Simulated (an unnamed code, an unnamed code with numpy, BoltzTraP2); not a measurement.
# Strain and the band edges of InP, part 2 of 2

Aim: how do the band edges of InP move and split under small strains? The cell was relaxed beforehand at this level; its volume lies 3.9 % under that of the starting entry.

unnamed code; DFT LDA, scalar-relativistic, plane waves, PAW.

So far. Step 5 (Strained cell: uniform, -0.5 %): The pressure is 1.10 GPa.

## Step 8: Strained cell: along z, +0.5 %

A stretch along z gives the potentials and stresses for that axis.

The cell differs from the one that the last finished run ended in (a 4.090 → 4.111 Å, c 6.755 → 6.788 Å; other edges change by under 0.2 %).

input.yaml reads:

```yaml
crystal:
  lattice:
    - [4.1110284962, -2.847e-07, 0.0]
    - [-2.0555140015, 3.5602552558, 0.0]
    - [0.0, 0.0, 6.7882916542]
  atoms:
    - { symbol: In, position: [0.6666666667, 0.3333333333, 0.5003283693] }
    - { symbol: In, position: [0.3333333333, 0.6666666667, 0.0003283693] }
    - { symbol: P, position: [0.6666666667, 0.3333333333, 0.8746726307] }
    - { symbol: P, position: [0.3333333333, 0.6666666667, 0.3746726307] }
kpoints:
  mp_grid: { grid: [6, 6, 4] }
hamiltonian:
  xc: lda
scf:
  occupations: { method: gaussian, width: 0.01 }
  n_extra_bands: 8
output:
  forces: true
  stress: true
  eigenvalues: true
  eigenstates: { kpoints: [[0.0, 0.0, 0.0], [0.0, 0.0, 0.0]] }
  write_potential: true
  volumetric_format: npy
relax:
  adjacent_minimum: "off"
  f_tol: 0.002
  max_steps: 30
```

The run is started by

```bash
> dft run input.yaml --threads 2 --pin off --max-ram 5120MiB --backend cpu --events-out ev --progress --plain --runs-dir out
```

Numbers of over 12 decimals in the logs are rounded to 6 here.

The program printed:

```text
[...]
Crystal: 4 atoms, lattice volume = 99.356 Å³
Basis set: ecut = 420 eV, 1943 PW (Γ)
Bands: 26, of which v1, the nominal top of the filled ones, is band 18 counted from 1 (17 counted from 0)
Symmetry: 12 space group operations
[...]
k-points: 21 of 144 (time reversal used)
[...]
--- Relaxed structure (3 steps of the walk, 3 accepted, 0 SCFs on fresh bases) ---
  F+E_penalty+E_count = -12367.06772040 eV   max|allowed force component| = 9.273e-4 eV/Å
  atoms:
    - { symbol: In, position: [0.666667, 0.333333, 0.500761] }
    - { symbol: In, position: [0.333333, 0.666667, 0.000760724] }
    - { symbol: P, position: [0.666667, 0.333333, 0.874240] }
    - { symbol: P, position: [0.333333, 0.666667, 0.374240] }
[key lines of the parts left out:]
SCF converged after 2 iterations
Free energy (F): -12367.067720 eV
Fermi energy:    7.268801 eV
P = ⅓ Tr σ = -0.3676 GPa (-3.676 kbar)
```

Run time: 5.4 s. Hardware: 2 threads of AMD EPYC 7B13 (Zen 3), shared host; peak memory 0.41 GiB.

From the run's Fermi level; bands 1 to 18 are filled. Levels at the listed points:

```tsv
k1	k2	k3	band 16 (eV)	band 17 (eV)	band 18 (eV)	band 19 (eV)	band 20 (eV)	band 21 (eV)
0	0	0	-0.4516	-0.2965	-0.2965	0.2964	0.8282	3.53
0	0	0	-0.4516	-0.2965	-0.2965	0.2964	0.8282	3.53
```

## Step 9: Strained cell: along z, -0.5 %

The same strain reversed: the difference of the two runs gives the linear term.

The cell differs from the one that the last finished run ended in (c 6.788 → 6.721 Å).

input.yaml, as its differences from that of step 8:

```diff
@@ -4,3 +4,3 @@
     - [-2.0555140015, 3.5602552558, 0.0]
-    - [0.0, 0.0, 6.7882916542]
+    - [0.0, 0.0, 6.7207464636]
   atoms:
```

The program printed:

```text
[...]
Crystal: 4 atoms, lattice volume = 98.367 Å³
Basis set: ecut = 420 eV, 1919 PW (Γ)
Bands: 26, of which v1, the nominal top of the filled ones, is band 18 counted from 1 (17 counted from 0)
Symmetry: 12 space group operations
[...]
k-points: 21 of 144 (time reversal used)
[...]
--- Relaxed structure (3 steps of the walk, 3 accepted, 0 SCFs on fresh bases) ---
  F+E_penalty+E_count = -12367.06816894 eV   max|allowed force component| = 1.763e-3 eV/Å
  atoms:
    - { symbol: In, position: [0.666667, 0.333333, 0.499943] }
    - { symbol: In, position: [0.333333, 0.666667, -5.6969545019652296e-5] }
    - { symbol: P, position: [0.666667, 0.333333, 0.875058] }
    - { symbol: P, position: [0.333333, 0.666667, 0.375058] }
[key lines of the parts left out:]
SCF converged after 2 iterations
Free energy (F): -12367.068169 eV
Fermi energy:    7.424983 eV
P = ⅓ Tr σ = 0.3573 GPa (3.573 kbar)
```

Wall time 5.1 s (2 threads); peak memory 0.41 GiB.

From the run's Fermi level; bands 1 to 18 are filled. Levels at the listed points:

```tsv
k1	k2	k3	band 16 (eV)	band 17 (eV)	band 18 (eV)	band 19 (eV)	band 20 (eV)	band 21 (eV)
0	0	0	-0.4377	-0.342	-0.342	0.3419	0.7238	3.459
0	0	0	-0.4377	-0.342	-0.342	0.3419	0.7238	3.459
```

## Step 10: Deformation potentials

Levels of different cells share no zero. Differences between bands need none; single edges are taken against the potential at the nuclei and a deep semicore band.

This step: DFT LDA, scalar-relativistic, plane waves, PAW (unnamed code with numpy post-processing).

Numbers from this step:

* modulus for uniform scaling (Voigt): 71.2 GPa
* conduction volume potential: -8.48 eV, from the deepest semicore band
* valence volume potential: -2.914 eV, from the deepest semicore band
* longitudinal constants: 119.4, 119.4, 139.7 GPa, along x, y and z of the run's Cartesian frame, ions relaxed
* effective acoustic potentials: 8.97, 3.45 eV, electrons and holes, as the scattering model takes them: the volume part, with a shear part where a uniaxial potential or b and d were obtained; below cubic symmetry the r.m.s. over the strain directions that were run, each counted once
* bulk modulus: 71.2 GPa
* volume deformation potential of the gap: -5.566 eV, dE_gap/dlnV
* pressure coefficient of the gap: 77.3 meV/GPa

Central differences at +-0.005; hydro per unit volume strain; mean over a degenerate set; potential at the nuclei: smooth potential under a Gaussian of 0.2 Å, mean over atoms; neither reference gives absolute potentials. Deformation, by row:

```tsv
strain	band	point	kx (Å⁻¹)	ky (Å⁻¹)	kz (Å⁻¹)	dE/d(strain), from the electrostatic potential at the nuclei (eV)	the same from the deepest semicore band (eV)	lowest branch less the mean (eV)	highest branch less the mean (eV)
hydro	conduction	Γ	0	0	0	-6.682	-8.48	-	-
hydro	valence	Γ	0	0	0	-1.116	-2.914	0	0
xx	conduction	Γ	0	0	0	-5.937	-7.668	-	-
xx	valence	Γ	0	0	0	-2.146	-3.877	-2.782	2.782
zz	conduction	Γ	0	0	0	-8.17	-10.1	-	-
zz	valence	Γ	0	0	0	0.932	-1	0	0
```

One per cent more volume, by uniform scaling, moves the gap of 0.64 eV by -56 meV.

## Step 11: Summary of results

- modulus for uniform scaling (Voigt): 71.2 GPa
- conduction volume potential: -8.48 eV, from the deepest semicore band
- valence volume potential: -2.914 eV, from the deepest semicore band
- longitudinal constants: 119.4, 119.4, 139.7 GPa, along x, y and z of the run's Cartesian frame, ions relaxed
- effective acoustic potentials: 8.97, 3.45 eV, electrons and holes, as the scattering model takes them: the volume part, with a shear part where a uniaxial potential or b and d were obtained; below cubic symmetry the r.m.s. over the strain directions that were run, each counted once
- bulk modulus: 71.2 GPa
- volume deformation potential of the gap: -5.566 eV, dE_gap/dlnV
- pressure coefficient of the gap: 77.3 meV/GPa

What this shows: The gap changes by -5.57 eV per unit of uniform volume strain, and by 77 meV per GPa of hydrostatic pressure. Uniform shrinking of the cell opens the gap. Differences between bands need no reference. Shifts of a single edge depend on the reference, and neither one used here is absolute. Spin–orbit coupling is left out, which can shift and split bands of the heavier elements.

[Launcher and loader lines and one remark on files are left out of these logs.]

[Logs are printed without paths, hosts, clocks, repeated set-up lines and the standing remarks that a program may print on its own settings, such as how far it seeks lower states.]

[Hosts, paths, dates, database ids (printed as entryN), source tags and the programs' standing remarks are cut or masked in the printed files.]
